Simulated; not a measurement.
# The substitutional impurity Ta_Si in Si3N4 (P6_3/m) at charge 0, part 2 of 2

Wanted: the geometry of Ta_Si at charge 0 in Si3N4 (P6_3/m), and the states that it brings. We take a cell of 126 host atoms with 1 Si taken out and 1 Ta put in.

Plane-wave PAW DFT, PBEsol; relaxation and single points of a defect supercell.

So far: Starting point; Geometry, PBEsol.

### Step 3. Single point

Level of this step: plane-wave PAW DFT, PBEsol; single point of a neutral defect supercell on the structure relaxed with PBEsol; PAW set soft_1.

Defect states can disperse in a cell of this size, so the energy is taken again at a 2×2×2 shifted mesh, on the relaxed structure. This run also reports how far each state near the gap is spread, and the spin density at the nuclei.

The sampling is now a 2×2×2 shifted mesh.

q0_M1.point/input.yaml

```yaml
crystal:
  checkpoint: "../q0_M1.relax.run"
  host: checkpoint
basis:
  ecutwfc: 420
  xc_grid: 2
hamiltonian:
  xc: pbesol
  pseudopotentials: { kind: paw, paw: { folder: soft_1 }, xc_functional: pbe }
kpoints:
  mp_grid: { grid: [2, 2, 2], shift: [0.5, 0.5, 0.5] }
magnetization:
  spin_polarized: true
  initial_magnetization: 1
  spin_locking: { lock_magnetization: hard }
scf:
  occupations: { method: fermi_dirac, width: 0.01 }
  max_iter: 60
output:
  forces: true
  eigenvalues: true
  charged_corrections:
    epsilon: [4.29, 4.29, 4.37]
    static_epsilon: [8.29, 8.29, 8.25]
    defect_position: [0.352834, 0.473222, 0.583333]
  eigenstates: { localisation: true }
  populations: true
  efg: {}
checkpoint:
  read: "../q0_M1.relax.run"
  write: "../q0_M1.point.run"
  compress: false
  write_wavefunctions: false
  write_every: 100000
```

Run with:

```bash
> dft run input.yaml --threads 4 --pin off --max-ram 15073MiB --backend cpu --events-out ev --progress --plain --runs-dir out
```

Numbers of over 12 decimals in the logs are rounded to 6 here.

Log:

```text
[...]
crystal.checkpoint: the structure is that of <dir>, a `relax` run, at its step 8: its result, under pbesol at a charge of 0 e; 126 atoms read, 0 with a starting moment; crystal.structure_sha256 for this input is
Ta: output.efg is read without spin–orbit coupling, which moves field gradients at and beside such atoms by some per cent and up to a factor of two; PAW files take it under magnetization.noncollinear and magnetization.spin_orbit
[...]
Crystal: 126 atoms, lattice volume = 1318.628 Å³
Basis set: ecut = 420 eV, 25805 PW (Γ), exchange–correlation on 180×180×120 points (8 copies of the dense FFT grid, shifted against one another)
Bands: 419, of which v1, the nominal top of the filled ones, is band 293 counted from 1 (292 counted from 0)
Symmetry: 1 space group operations
[...]
k-points: 4 of 8 (time reversal used)
[...]
Starting moments: Σ|m| = 1 μB on 126 of 126 sites; this step starts from the density that it was given
[...]
iter 1 solved again at ethr=1.49e-7 eV; its pass at ethr=3.10e-3 eV (dr2=8.71e-4 eV) is discarded
[...]
SCF iter   5: F=-70147.224741 eV  HF=-70147.224741 eV  |F-HF|=1.06e-9  |Δ(HF+E_count)|=   3.11e-8  Δρ=3.77e-7 (↑3.77e-7 ↓3.68e-7)  dr2=9.51e-9  dr2_m=4.00e-11  M=1.000 μB ∫|m|=1.081 μB  ethr=5.96e-12  ⟨swp⟩=3.0  Hψ=7472  notcnv=0
SCF 1 converged in 5 iterations: F = -70147.224741 eV  dr2 = 9.51e-9
[...]
SCF converged after 5 iterations
Magnetization: 1.0000 μB (293.0000 up, 292.0000 down)
Absolute magnetization: 1.0833 μB (∫|ρ↑−ρ↓|, with the PAW one-centre terms)
[...]
Per-site moments (μB) at R_I (Å): [(7.233029526528491e-5, 0.712678), (0.00603729, 0.695472), (4.9900663386660715e-5, 0.711206), [... 123 left out ...]
Free energy (F): -70147.224741 eV
[...]
Internal energy: -70147.224741 eV  (E = F + TS)
E sigma→0 (E₀):  -70147.224741 eV
Fermi energy:    11.270261 (↑ 11.270261, ↓ 9.930168) eV
[...]
--- Forces (eV/Å), atoms counted from 1 ---
  atom   1  Si     0.00008583    -0.00100289     0.00024007
  atom   2  Si    -0.00032679     0.00147618    -0.00145481
  [... 41 atoms left out ...]
  atom  44  Ta    -0.00276067     0.00912753     0.00034164
  [... 4 atoms left out ...]
  atom  49  Si    -0.00130689     0.00155301    -0.00014698
  [... 12 atoms left out ...]
  atom  62  N      0.00898291     0.00357724    -0.00001085
  [... 4 atoms left out ...]
  atom  67  N      0.00050843    -0.00236934    -0.00104449
  [... 3 atoms left out ...]
  atom  71  N      0.00003827    -0.00063917    -0.00410744
  [... 11 atoms left out ...]
  atom  83  N      0.00326525    -0.00696396     0.00167031
  [... 2 atoms left out ...]
  atom  86  Si    -0.00048607     0.00127234     0.00153152
  [... 4 atoms left out ...]
  atom  91  Si     0.00031580     0.00268543    -0.00074069
  [... 21 atoms left out ...]
  atom 113  N      0.00246035    -0.00381651     0.00108619
  [... 13 atoms left out ...]
  max |Σ_I F_I| component: 3.18e-5 eV/Å
--- PAW observables at the nuclei: V_zz in 10²¹ V/m², potentials from the cell's mean, atoms counted from 1 ---
  [... 2 lines on atoms farther from the defect left out ...]
  atom   2  Si V_zz =    -1.227222   η = 0.9597   by run symmetry: allowed
            electrostatic potential = -1360.392851 V   contact ρ = 12820.718845 e/Å³   contact ρ_s (e/Å³): all electrons +0.436501, valence +0.443751
  [... 82 lines on atoms farther from the defect left out ...]
  atom  44  Ta V_zz =   +24.820568   η = 0.0250   by run symmetry: allowed
[...]
atom  49  Si V_zz =    +1.081623   η = 0.5805   by run symmetry: allowed
[...]
atom  62  N  V_zz =    +2.380363   η = 0.4739   by run symmetry: allowed
[...]
atom  67  N  V_zz =    -3.260059   η = 0.7756   by run symmetry: allowed
[...]
atom  71  N  V_zz =    +2.516549   η = 0.3268   by run symmetry: allowed
[...]
atom  83  N  V_zz =    -3.280490   η = 0.0065   by run symmetry: allowed
[...]
atom  86  Si V_zz =    -1.228636   η = 0.9590   by run symmetry: allowed
[...]
atom  91  Si V_zz =    +1.080320   η = 0.5772   by run symmetry: allowed
[...]
atom 113  N  V_zz =    +2.516377   η = 0.3281   by run symmetry: allowed
[...]
--- Band table (eV; the first three rows and the last of 8) ---
[...]
[... further k-points left out ...]
--- Löwdin populations: 126 sites ---
  site symbol       q [e]    m [muB]
     0     Si      2.6435     0.0002
     1     Si      2.6688     0.0183
  [... 41 atoms left out ...]
    43     Ta     11.8579     0.6911
  [... 4 atoms left out ...]
    48     Si      2.6556     0.0049
  [... 12 atoms left out ...]
    61      N      5.8354     0.0024
  [... 4 atoms left out ...]
    66      N      5.8519     0.0360
  [... 3 atoms left out ...]
    70      N      5.8062     0.0005
  [... 11 atoms left out ...]
    82      N      5.8791    -0.0043
  [... 2 atoms left out ...]
    85     Si      2.6688     0.0183
  [... 4 atoms left out ...]
    90     Si      2.6556     0.0049
  [... 21 atoms left out ...]
   112      N      5.8062     0.0004
  [... 13 atoms left out ...]
  spilling = 0.013849 (of n_electrons = 585.000000)
```

Wall time 7.7 min (4 threads of Arm Neoverse V1, shared host); peak memory 10 GiB.

Reading the cycles: dr2 is the Hartree energy of the density residual (eV), the measure of convergence; HF is the Harris–Foulkes estimate of the energy, which meets the free energy F at convergence.

Under PBEsol at a 2×2×2 shifted mesh the largest force component on this structure is 0.01 eV/Å.

States next to the filling edge at the first k-point, on the run's own zero (eigenstates.tsv). The participation number counts the atoms that a state is spread over, of 126; bands count from 0.

```
spin  band  energy (eV)  occupation  participation  largest share on  share
down   286        7.733        1.00           52.1               N20   0.05
down   287        7.782        1.00           62.9              N106   0.03
down   288        7.881        1.00           30.1               N24   0.07
down   289        7.923        1.00           29.5               N22   0.07
down   290        7.981        1.00           78.3              N119   0.02
down   291        8.036        1.00           56.6               N63   0.04
down   292       11.733        0.00            5.0              Ta44   0.43
down   293       11.785        0.00            4.8              Ta44   0.43
down   294       12.302        0.00           10.4              Ta44   0.27
down   295       12.791        0.00           27.0              Ta44   0.17
down   296       12.848        0.00           47.1              Ta44   0.11
  up   287        7.779        1.00           62.8              N106   0.03
  up   288        7.877        1.00           30.5               N24   0.07
  up   289        7.922        1.00           29.3               N22   0.07
  up   290        7.977        1.00           78.0              N119   0.02
  up   291        8.033        1.00           56.3               N63   0.04
  up   292       10.918        1.00            4.3              Ta44   0.46
  up   293       11.621        0.00            4.4              Ta44   0.45
  up   294       12.189        0.00            9.5              Ta44   0.28
  up   295       12.632        0.00            8.7              Ta44   0.31
  up   296       12.805        0.00           74.0              Ta44   0.06
  up   297       12.876        0.00           94.5              Ta44   0.04
```

Under PBEsol at the first k-point of a 2×2×2 shifted mesh, the highest filled state is spin up, spread over 4 of 126 atoms, and the lowest empty one, 0.70 eV above it, is spin up, spread over 4 of 126 atoms.

Valence electrons by atom (Löwdin), nearest atoms first, with the excess over far atoms of the same element, which can also hold differences between inequivalent host sites (the log counts sites from 0):

```
atom  distance from the centre (Å)  electrons  excess
Ta44                          0.25     11.858       -
 N67                          1.77      5.852  -0.053
 N62                          1.97      5.835  -0.070
 N71                          2.01      5.806  -0.099
N113                          2.01      5.806  -0.099
 N83                          2.93      5.879  -0.026
 Si2                          2.98      2.669   0.025
Si86                          2.98      2.669   0.025
```

The largest moments in the atoms' spheres: Ta44 0.24, N67 0.02, N77 0.01, Si2 0.01, Si86 0.01, Si47 0.00 μB.

Contact couplings A = (2/3) μ0 ge μB gN μN ρs / (2S h), for each element's most abundant magnetic isotope:

```
atom  isotope  distance from the centre (Å)  contact spin density (e/Å³)  A (MHz)
Ta44    181Ta                          0.25                        -1.73   -139.2
 Si2     29Si                          2.98                        0.437    -57.5
Si86     29Si                          2.98                        0.436    -57.4
Si56     29Si                          3.09                        0.357    -47.0
Si52     29Si                          3.10                        0.245    -32.2
Si53     29Si                          4.68                        0.204    -26.9
Si47     29Si                          3.14                        0.133    -17.5
Si89     29Si                          3.14                        0.133    -17.5
 N77      14N                          3.32                        0.222     10.6
 N62      14N                          1.97                      -0.0749     -3.6
```

From the caveats of place-levels on the PBEsol run of this state at a 2×2×2 shifted mesh, each cut to its opening words:

- charge 0 (1 μB): flagged: stability check not made

### Step 4. Results

- charge: 0
- total moment: 1.00 μB, locked in the input
- energy gained in the first finished relaxation of this state as set up: 9.81 eV, from the randomly displaced start
- largest displacement from the ideal sites: 0.27 Å
- neighbours of Ta44: N 1.92, N 1.92, N 1.96, N 2.02, N 2.69, Si 2.95, Si 2.99, Si 2.99, Si 3.00, Si 3.00 Å
- move of Ta44 off its site: 0.25 Å
- highest filled state at the first k-point: spin up, spread over 4 of 126 atoms
- lowest empty state at the first k-point: 0.70 eV above it, spin up, spread over 4 of 126 atoms
- largest contact hyperfine coupling: -139 MHz (181Ta, Ta44)

What this shows: At charge 0 the cell relaxes by 9.81 eV from its start (a figure that depends in part on that start) in its first finished relaxation; after the last one (PBEsol) atoms stand up to 0.27 Å from the ideal sites; at the first k-point the highest filled state is spread over 4 of 126 atoms and the lowest empty one lies 0.70 eV above it. place-levels (PBEsol) holds charge 0 at 1 μB, and puts (+1/0) at 2.40 eV and (0/−1) at 3.29 eV above the valence top, with a gap of 4.19 eV. The energy fell by 9.809 eV from the randomly displaced start; against the sites as typed, N113 ends farthest off, by 0.27 Å, once the mean shift is taken out. Keep in mind: the images are only 8.7 Å apart; PBEsol makes the gap too small and tends to spread out bound carriers; spin–orbit coupling, which can matter with heavy atoms, is left out.

[Logs are printed without paths, hosts, clocks, repeated set-up lines and the standing remarks that a program may print on its own settings, such as how far it seeks lower states.]

[Hosts, paths, dates, database ids (printed as entryN), source tags and the programs' standing remarks are cut or masked in the printed files.]

[A defect's name tells the site on which it was built; relaxed atoms can leave that site.]

[For some hosts the program warned that the k-mesh of the response run may be too coarse for force constants and the static dielectric constant; such warnings are not shown here.]
